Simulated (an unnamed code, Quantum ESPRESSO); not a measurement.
# Mode couplings of MnIr (P4/mmm) in a second program, part 3 of 4

Each step names its level of theory.

So far, highest frequency, solved or plainly interpolated (cm⁻¹): step 4 (phonons and couplings with ph.x: Fermi–Dirac smearing of …) 314. The relaxed cell has a = 2.624, c = 3.613 Å (conventional setting).

### Step 5. Electron–phonon run: Fermi–Dirac smearing of 0.1 eV

A first run on coarse meshes.

This step: DFT PBEsol, scalar-relativistic, plane waves, PAW (unnamed code).

input.yaml reads:

```yaml
crystal:
  lattice:
    - [2.6242870036, 0.0, 0.0]
    - [0.0, 2.6242870036, 0.0]
    - [0.0, 0.0, 3.61270533]
  atoms:
    - { symbol: Mn, position: [0.5, 0.5, 0.5], spin: 1.28 }
    - { symbol: Ir, position: [0.0, 0.0, 0.0], spin: -0.11 }
kpoints:
  mp_grid: { grid: [6, 6, 4] }
hamiltonian:
  xc: pbesol
scf:
  occupations: { method: fermi_dirac, width: 0.1 }
output:
  eigenvalues: true
  populations: true
magnetization:
  spin_polarized: true
phonons:
  method: dfpt
  qmesh: [2, 2, 2]
  temperatures: { t_max: 1000, t_step: 50 }
  qpath:
    path:
      - [[0.0, 0.0, 0.0], [0.0, 0.5, 0.0], [0.5, 0.5, 0.0], [0.0, 0.0, 0.0], [0.0, 0.0, 0.5], [0.0, 0.5, 0.5], [0.5, 0.5, 0.5], [0.0, 0.0, 0.5]]
      - [[0.0, 0.5, 0.0], [0.0, 0.5, 0.5]]
      - [[0.5, 0.5, 0.0], [0.5, 0.5, 0.5]]
    npoints: 10
  electrical_resistivity:
    mesh: [12, 12, 8]
    temperatures: [20.0, 50.0, 77.0, 100.0, 150.0, 200.0, 300.0, 400.0, 600.0, 800.0]
  electron_occupations: "off"
```

The run is started by

```sh
dft run input.yaml --threads 4 --pin off --max-ram 8192MiB --backend cpu --events-out ev --progress --plain --runs-dir out
```

Numbers of over 12 decimals in the logs are rounded to 6 here.

What it wrote:

```text
[...]
Crystal: 2 atoms, lattice volume = 24.880 Å³
Basis set: ecut = 420 eV, 505 PW (Γ), exchange–correlation on 36×36×50 points (8 copies of the dense FFT grid, shifted against one another)
Bands: 21, of which v1, the nominal top of the filled ones, is band 16 counted from 1 (15 counted from 0)
Symmetry: 16 space group operations
[...]
k-points: 30 of 144
[...]
Starting moments: Σ|m| = 1.39 μB on 2 of 2 sites
[...]
SCF 1 converged in 13 iterations: F = -15668.113413 eV  dr2 = 6.54e-10
[...]
a single point of the input's cell can leave the moments in the input for a lower state (scf.lower_state_search): this run first made a single point of its cell. This run's own SCFs start from the density of the state that the single point found, with the moments in the input. The single point stayed on the moments in the input.
[...]
Stability of the state it starts from, as read at its close in the collinear treatment: not read negative (Ritz values of 1 − χ₀K, real part plus size of imaginary part, from 0.52 to 0.59, by its mixing steps under the symmetry group of the SCF that read it); its run was given moments
Starting moments: Σ|m| = 1.39 μB on 2 of 2 sites; this step starts from the density that it was given
iter 1 solved again at ethr=7.24e-9 eV; its pass at ethr=3.10e-3 eV (dr2=2.32e-6 eV) is discarded
SCF iter   1: F=—  HF=-15668.113413 eV  |F-HF|=—  |Δ(HF+E_count)|=         —  Δρ=2.53e-7 (↑1.52e-7 ↓2.53e-7)  dr2=6.72e-12  dr2_m=5.83e-12  M=0.938 μB ∫|m|=1.147 μB  β_m=0.65  ethr=7.24e-9  ⟨swp⟩=3.2  Hψ=8633  notcnv=0
eigensolver tolerance schedule: the retry pair's looser diagonalisation over-reported the residual by 344875.07 of it (diagonalisation noise at 4.15 of the residual, at the tolerance the schedule requests for it); recorded, not acted on — ethr = c·dr2/N_el stays at c = 1.0e-1
[...]
SCF iter   2: F=—  HF=-15668.113413 eV  |F-HF|=—  |Δ(HF+E_count)|=   1.20e-9  Δρ=3.26e-7 (↑3.26e-7 ↓1.78e-7)  dr2=3.92e-11  dr2_m=3.14e-12  M=0.938 μB ∫|m|=1.147 μB  β_m=0.30  ethr=1.00e-12  ⟨swp⟩=3.0  Hψ=2943  notcnv=0
[...]
SCF iter   6: F=-15668.113413 eV  HF=-15668.113413 eV  |F-HF|=3.64e-12  |Δ(HF+E_count)|=    0.00e0  Δρ=4.74e-8 (↑4.02e-8 ↓4.74e-8)  dr2=2.15e-12  dr2_m=5.00e-15  M=0.938 μB ∫|m|=1.147 μB  ethr=1.00e-12  ⟨swp⟩=3.0  Hψ=4670  notcnv=0
SCF 2 converged in 6 iterations: F = -15668.113413 eV  dr2 = 2.15e-12
[...]
SCF iter   3: F=-15668.113413 eV  HF=-15668.113413 eV  |F-HF|=1.09e-11  |Δ(HF+E_count)|=  1.82e-12  Δρ=5.85e-8 (↑5.75e-8 ↓5.85e-8)  dr2=1.99e-12  dr2_m=6.51e-15  M=0.938 μB ∫|m|=1.147 μB  ethr=1.00e-12  ⟨swp⟩=1.9  Hψ=3206  notcnv=0
SCF 3 converged in 3 iterations: F = -15668.113413 eV  dr2 = 1.99e-12
phonons: the bands overlap, so this run is a metal and interpolates without the dipole-dipole term. If the crystal is really an insulator or semiconductor, its LO-TO splitting is missing
NSCF: frozen V_eff on 30 k-points
WARN: eigensolver did not converge in 2 slots of this pass, the one above among them; of largest residual over every band (σ=↓ k=2): 1 band(s) unlocked (lowest unlocked band 20, counted from 0; max residual 2.09e-4 eV among the unlocked bands, 2.09e-4 eV over every band); of lowest unlocked band (σ=↑ k=2): band 20
[...]
DFPT response loops at q = (0, 0, 0) (fractional): preconditioner auto → Kerker (q_TF=auto, 2.845 Å⁻¹) (partly filled bands, converged f_vac=0.000); β = 1.00, the filter's whole step (`scf.mixing.beta` (0.30) is not read by the response loops under this deck's `scf.mixing.preconditioner`; to damp them name `kerker` or `kerker_dos`, under which they read `scf.mixing.beta`, and type it under 1.00, their step now; both keys bind the ground state too); Broyden in place of MSR1
[...]
SCF iter   6: F=-15668.113413 eV  HF=-15668.113413 eV  |F-HF|=0.00e0  |Δ(HF+E_count)|=    0.00e0  Δρ=4.77e-8 (↑4.06e-8 ↓4.77e-8)  dr2=2.18e-12  dr2_m=4.87e-15  M=0.938 μB ∫|m|=1.147 μB  ethr=1.00e-12  ⟨swp⟩=1.0  Hψ=2761  notcnv=0
SCF 4 converged in 6 iterations: F = -15668.113413 eV  dr2 = 2.18e-12
[...]
SCF converged after 6 iterations
Magnetization: 0.9385 μB (16.4692 up, 15.5308 down)
Absolute magnetization: 1.1505 μB (∫|ρ↑−ρ↓|, with the PAW one-centre terms)
[...]
Per-site moments (μB) at R_I (Å): [(1.002086, 1.068236), (-0.072604, 1.068236)]
Free energy (F): -15668.113413 eV
[...]
Internal energy: -15668.043630 eV  (E = F + TS)
E sigma→0 (E₀):  -15668.078521 eV
Entropy (-TS):   -0.069783 eV (-34.891 meV/atom)
Fermi energy:    23.288853 eV
[...]
--- Band table (eV; the first three rows and the last of 60) ---
  k-point 0 ↑: bands = [... 12 lower, 20.6113, 21.3619, 22.5853, 22.8699, 24.3925, 24.8581, 24.8581, 26.0818, ... 1 higher]
  k-point 1 ↑: bands = [... 12 lower, 21.0173, 21.0173, 22.3549, 22.7907, 23.5193, 23.9107, 23.9107, 24.1442, ... 1 higher]
  k-point 2 ↑: bands = [... 12 lower, 20.9644, 21.8697, 21.9579, 21.9579, 22.5124, 22.5124, 23.1261, 23.7662, ... 1 higher]
  k-point 29 ↓: bands = [... 12 lower, 21.2403, 21.2403, 22.3724, 23.7074, 24.9469, 25.6859, 31.9819, 31.9819, ... 1 higher]
--- Phonons (Γ-DFPT): 4 representative perturbations + reference (Σ response iterations 16) ---
  ASR residual: 3.319e-3 → 0.000e0 eV/Å²; symmetrization residual: 4.121e-7 eV/Å²
  ASR residual per site (eV/Å²): 3.32e-3 1.32e-3
  Γ frequencies (cm⁻¹): 0.00 0.00 0.00 178.68 183.07 183.07
--- Phonons (arbitrary-q DFPT): 6 irreducible q on the 2×2×2 mesh ---
  q = [0.0000, 0.0000, 0.0000] (star 1, of the zone-centre solve; hermiticity 1.56e-7, symmetrization 8.58e-13): -0.00 0.00 0.00 178.68 183.07 183.07
  q = [0.0000, 0.0000, -0.5000] (star 1, 4 solved perturbations in 156 linear systems a pass and spin channel, the states on 48 of 144 k-point pairs; hermiticity 3.88e-14, symmetrization 3.81e-13): 104.05 104.05 130.85 227.76 227.76 319.42
  q = [0.0000, -0.5000, 0.0000] (star 2, 6 solved perturbations on 48 of 144 k-point pairs; hermiticity 4.98e-13, symmetrization 1.80e-14): 115.39 118.85 184.35 203.04 238.80 274.18
[...]
sum rule: each row above includes the acoustic sum rule's correction from the zone centre's row sums; it moved no ω² by more than (4.05 cm⁻¹)²
  mesh force constants: q→R imaginary residual 1.34e-17; ASR residual 3.319e-3 → 0.000e0 eV/Å²; symmetrization residual 5.329e-15 eV/Å²
  interpolated dispersion: 93 rows × 6 modes
  density of states and harmonic sums: on the 24×24×18 q-mesh, interpolated from the force constants of a 2×2×2 supercell (no non-analytic term)
  largest difference from the sums on the solved wave vectors: F 5.80e-2 eV, S 9.03e-5 and C_V 3.23e-5 eV/K
  zero-point energy: 0.063427 eV/cell   skipped modes (ω ≤ 0): 3   left out of the sums: 4.82e-5 of the cell's modes: C_V's classical limit lies that fraction below 3 k_B per atom; for a crystal, a wire or a layer, F and S can be off by more, and a phonons.interpolated_qmesh denser along its periods is the remedy for the sampling
--- Electrical resistivity: potentials and phonons of a 2×2×2 supercell ---
  scattering by harmonic phonons alone, with no dipole-dipole term; scattering by other electrons, impurities, surfaces and spin disorder is left out, and so is spin–orbit coupling
  the resistivity is that of a variational response, whose dependence on the energy is improved iteratively
  at the Fermi level of each mesh (of a tensor a third of its trace):
           mesh   spin    states/(eV spin)  plasma energy (eV)         λ      λ_tr    ħω_log (meV)
        12×12×8     up              1.1599              5.8577    0.7226    0.7751          19.404
        12×12×8   down              0.7426              4.4726    0.5396    0.5870          19.319
          6×6×4     up              1.1060              5.8045    0.6632    0.7473          19.647
          6×6×4   down              1.7336              4.2144    0.7233    1.0674          20.678
  resistivity on the deck's mesh, µΩ·cm:
     T (K)       trace/3  mesh converged            xx            yy            zz    lowest order   relaxation time
     20.00     5.4118e-3              no     4.9987e-3     4.9987e-3     6.2381e-3       1.1410e-2         6.6901e-3
     50.00     4.2282e-1              no     3.8559e-1     3.8559e-1     4.9726e-1       6.2859e-1         4.4075e-1
     77.00      1.5912e0              no      1.4723e0      1.4723e0      1.8292e0        1.9772e0          1.5918e0
    100.00      2.9211e0              no      2.7234e0      2.7234e0      3.3166e0        3.3463e0          2.8734e0
    150.00      5.9716e0              no      5.5895e0      5.5895e0      6.7360e0        6.3873e0          5.8023e0
    200.00      8.8907e0              no      8.3232e0      8.3232e0      1.0026e1        9.3339e0          8.6130e0
    300.00      1.4432e1              no      1.3509e1      1.3509e1      1.6277e1        1.5017e1          1.3961e1
    400.00      1.9809e1              no      1.8548e1      1.8548e1      2.2332e1        2.0579e1          1.9158e1
    600.00      3.0424e1              no      2.8508e1      2.8508e1      3.4254e1        3.1607e1          2.9429e1
    800.00      4.0996e1              no      3.8444e1      3.8444e1      4.6100e1        4.2650e1          3.9674e1
  mean free path at 20 K (of a tensor a third of its trace): 13425 nm by what each carries, 9667 by the Fermi surface alone
  Hall coefficient in a weak field at 20 K (a third of the trace): 1.422e-10 m³/C (as a tensor it moves by 12.0 % between the two finest meshes); by each state's relaxation time: 1.377e-10 m³/C; by a constant relaxation time: 1.036e-10 m³/C
[...]
the resistivity times a path that all electrons share, by the Fermi surface of the deck's mesh alone (a third of the trace): 5.276e-16 Ω·m²
  not converged in the mesh (λ; λ_tr; the resistivity at 20 K by 24.91 %; the resistivity at 50 K by 32.20 %; the resistivity at 77 K by 32.25 %; the resistivity at 100 K by 32.47 %; the resistivity at 150 K by 32.59 %; the resistivity at 200 K by 32.03 %; the resistivity at 300 K by 31.67 %; the resistivity at 400 K by 31.82 %; the resistivity at 600 K by 33.12 %; the resistivity at 800 K by 34.33 %): between neighb [...]
  vibrations of 8 cells: unjudged by the run; compare a larger repeat
  the changes of the potential over all sites missed a rigid shift's by 0.00 % (the site terms' by 0.01 %)
  between the force constants' wavevectors the phonons are obtained by Fourier interpolation alone: phonons.electron_occupations is off
--- Löwdin populations: 2 sites ---
  site symbol       q [e]    m [muB]
     0     Mn     14.7956     1.0345
     1     Ir     16.8059    -0.0832
  spilling = 0.012452 (of n_electrons = 32.000000)
```

It took 3.1 min on 4 threads of Arm Neoverse V1, shared host; peak memory 1.2 GiB.

Reading the cycles: dr2 is the Hartree energy of the density residual (eV), the measure of convergence; HF is the Harris–Foulkes estimate of the energy, which meets the free energy F at convergence.

This step gave:

* magnetization: 0.9385 μB
* absolute magnetization: 1.150 μB
* site moments: 1.002, -0.07260 μB
* zero point energy: 0.06343 eV/cell
* share of imaginary modes in the plain interpolation between solved wavevectors: 0
* highest frequency, solved or plainly interpolated: 319.4 cm⁻¹
* Debye temperature (second moment): 332 K
* resistivity at 300 K: 14.43 μΩ cm, mean of the axes
* resistivity times mean free path: 4.565, 4.565, 6.697 × 10⁻¹⁶ Ω m² (xx, yy, zz)
* coupling λ by branch: 0.117, 0.0714, 0.159, 0.143, 0.0918, 0.0689 (branches by rank of frequency)
* coupling constant λ, spin up: 0.7226
* coupling constant λ, spin down: 0.5396
* log mean phonon energy ħω_log, spin up: 19.4 meV
* log mean phonon energy ħω_log, spin down: 19.32 meV
* density of states at the Fermi level, spin up: 1.16 states/eV a spin and cell
* density of states at the Fermi level, spin down: 0.7426 states/eV a spin and cell

Solved on the 2×2×2 mesh alone; all other wavevectors are interpolated. The phonon branches at the labelled points (cm⁻¹):

```tsv
point	branch 1	branch 2	branch 3	branch 4	branch 5	branch 6
Γ	0	0	0	179	183	183
halfway	89	90	124	197	211	228
X	115	119	184	203	239	274
halfway	112	150	180	180	201	254
M	108	153	153	176	176	232
halfway	102	136	139	198	200	241
Γ	0	0	0	179	183	183
halfway	79	79	102	205	205	255
Z	104	104	131	228	228	319
halfway	97	112	143	188	209	278
R	69	90	151	151	188	246
halfway	113	145	170	174	189	263
A	140	184	184	190	190	286
halfway	115	138	149	186	191	270
Z	104	104	131	228	228	319
jump to X	115	119	184	203	239	274
halfway	102	106	173	175	215	258
R	69	90	151	151	188	246
jump to M	108	153	153	176	176	232
halfway	125	172	172	181	181	260
A	140	184	184	190	190	286
```

The phonon branches as a text plot (rows in cm⁻¹):

```
    313 |                         **                   *
    299 |                        *  *                 *
    286 |                            *        **     *          *
    273 |     ***                     *     **  *****   **     *
    260 |    *   **             *          *              *
    246 |   *      *   ***             ****                ** *
    233 |    ****   ***   *       **                    **   *
    220 |  **    *         *     * ***                **
    206 |  *****  *      **    **   ***              *  * *
    193 | **    **       ****  *       **************    * **   *
    180 |**   ***********    **       *     ********    **   ****
    166 |          **  **                  * *   **       *   *
    153 |    *    * *** *             ***** *     **       ***
    140 |   *    *       *           *        **   **          **
    126 |       *                ****      ***  **  ****      *
    113 |    ************ *        * *            ********   *
    100 |  **            * *    *******  ***           *  **
     87 |                 *            **                   *
     73 |  *               **  **       ***                **
     60 | *                 *
     47 | *                    *
     33 |*                   **
     20 |*                    *
      7 |
         Γ     X     M        Γ   Z     R      A      Z|X  R|M  A
```

One curve a spin channel. The Eliashberg function α²F by phonon energy:

```tsv
phonon energy (meV)	α²F up	α²F tr up	α²F down	α²F tr down
2	0	0	0	0
4	3.4e-4	1.0e-4	4.4e-4	1.0e-4
6	0.00271	9.7e-4	0.00350	8.8e-4
8	0.0103	0.00479	0.0107	0.00375
10	0.0482	0.0351	0.0556	0.0498
12	0.181	0.167	0.115	0.122
14	0.398	0.422	0.314	0.311
16	0.138	0.147	0.0866	0.104
18	0.132	0.147	0.0686	0.0719
20	0.549	0.593	0.386	0.440
22	0.838	0.940	0.683	0.785
24	0.823	0.878	0.594	0.677
26	0.216	0.236	0.173	0.215
28	0.0594	0.0728	0.0382	0.0436
30	0.0999	0.122	0.0547	0.0455
32	0.467	0.540	0.378	0.405
34	0.0585	0.0787	0.0529	0.0562
36	0.0109	0.0117	0.0131	0.0156
38	0.00284	0.00281	0.00715	0.00702
```

Resistivity, by row:

```tsv
T (K)	ρ_xx (μΩ cm)	ρ_yy	ρ_zz	ρ by Ziman's lowest order, mean	ρ by relaxation times, mean	within 2 % of the coarser mesh
20	0.004999	0.004999	0.006238	0.01141	0.00669	no
50	0.3856	0.3856	0.4973	0.6286	0.4408	no
77	1.472	1.472	1.829	1.977	1.592	no
100	2.723	2.723	3.317	3.346	2.873	no
150	5.589	5.589	6.736	6.387	5.802	no
200	8.323	8.323	10.03	9.334	8.613	no
300	13.51	13.51	16.28	15.02	13.96	no
400	18.55	18.55	22.33	20.58	19.16	no
600	28.51	28.51	34.25	31.61	29.43	no
800	38.44	38.44	46.1	42.65	39.67	no
```

(Part 3 of 4 ends here.)

[Logs are printed without paths, hosts, clocks, repeated set-up lines and the standing remarks that a program may print on its own settings, such as how far it seeks lower states.]

[Hosts, paths, dates, database ids (printed as entryN), source tags and the programs' standing remarks are cut or masked in the printed files.]

[This study's Quantum ESPRESSO runs used version 7.5.]
